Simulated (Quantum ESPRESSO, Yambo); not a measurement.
Related calculations, starting from MgO (Periclase).

The database entry behind the starting cell differs from later determinations by our own check (about 0.1 % long), so it need not match the best structure at ambient conditions.

```
Mg O
1.0
     0.00000    2.10850    2.10850
     2.10850    0.00000    2.10850
     2.10850    2.10850    0.00000
Mg O
1 1
Direct
  0.00000 0.00000 0.00000
  0.50000 0.50000 0.50000
```

The cell and positions come from the Crystallography Open Database and are kept as given unless a step says otherwise.

G0W0 on PBE (4×4×4 mesh, Godby-Needs plasmon pole) with the screening cutoff raised and the other setting held. Program: Yambo 5.3.0.

| run | 1000 × cutoff^(−3/2) (eV^(−3/2)) | G0W0 gap (eV) |
| --- | --- | --- |
| 63 bands, screening to 442.2 eV | 0.1075 | 6.929 |
| 63 bands, screening to 353.7 eV | 0.1503 | 6.927 |
| 63 bands, screening to 285.7 eV | 0.2071 | 6.924 |
| 63 bands, screening to 88.4 eV | 1.203 | 6.763 |

**Question.** Fit the values against 1000 × cutoff^(−3/2) by a straight line and predict the withheld run, 63 bands, screening to 142.9 eV (1000 × cutoff^(−3/2) = 0.5854). How good is the prediction?

Least squares: the means are x = 0.417 and y = 6.885 eV; Σ(x − x̄)(y − ȳ) = -0.1288 and Σ(x − x̄)² = 0.829, so the slope is -0.1554.

G0W0: 6.950 −0.1554 x eV, with an r.m.s. residual of 0.004 eV. It predicts 6.859 eV; the run gave 6.879 eV, a miss of +0.020 eV, 12 % of the range of the series. The form holds roughly.

With all rows in place the slope between neighbours lies between -0.1889 and -0.04356, so the series is no line and its intercept is not to be trusted; the two rows nearest to it give 6.933 eV.

Bands and cutoff are coupled, so one setting never gives the basis limit.

Limits: not at the basis limit; coarse k mesh.

Wall times in the study that this comes from, which may hold more runs than are used here (PBE, MgO, 2 atoms, cutoff 76 Ry), all on 4 MPI ranks of Arm Neoverse V1, shared host:

| program | run | k-mesh | bands | wall time |
| --- | --- | --- | --- | --- |
| Quantum ESPRESSO's pw.x | SCF | 8×8×8 | – | 2.2 s |
| Quantum ESPRESSO's pw.x | states at fixed density | 4×4×4 | 229 | 7.3 s |

Each time is that of one step. Some steps read the files of earlier runs, which need not all be listed here.

[Paths, hosts, dates, memory and timing lines, banners, echoed tables and standing remarks are left out of the program output.]

[Logs are printed without paths, hosts, clocks, repeated set-up lines and the standing remarks that a program may print on its own settings, such as how far it seeks lower states.]

[Runs of the session that timed out or met a known fault of the program may be left out.]

[Hosts, paths, dates, database ids (printed as entryN), source tags and the programs' standing remarks are cut or masked in the printed files.]

[This study's Quantum ESPRESSO runs used version 7.5.]
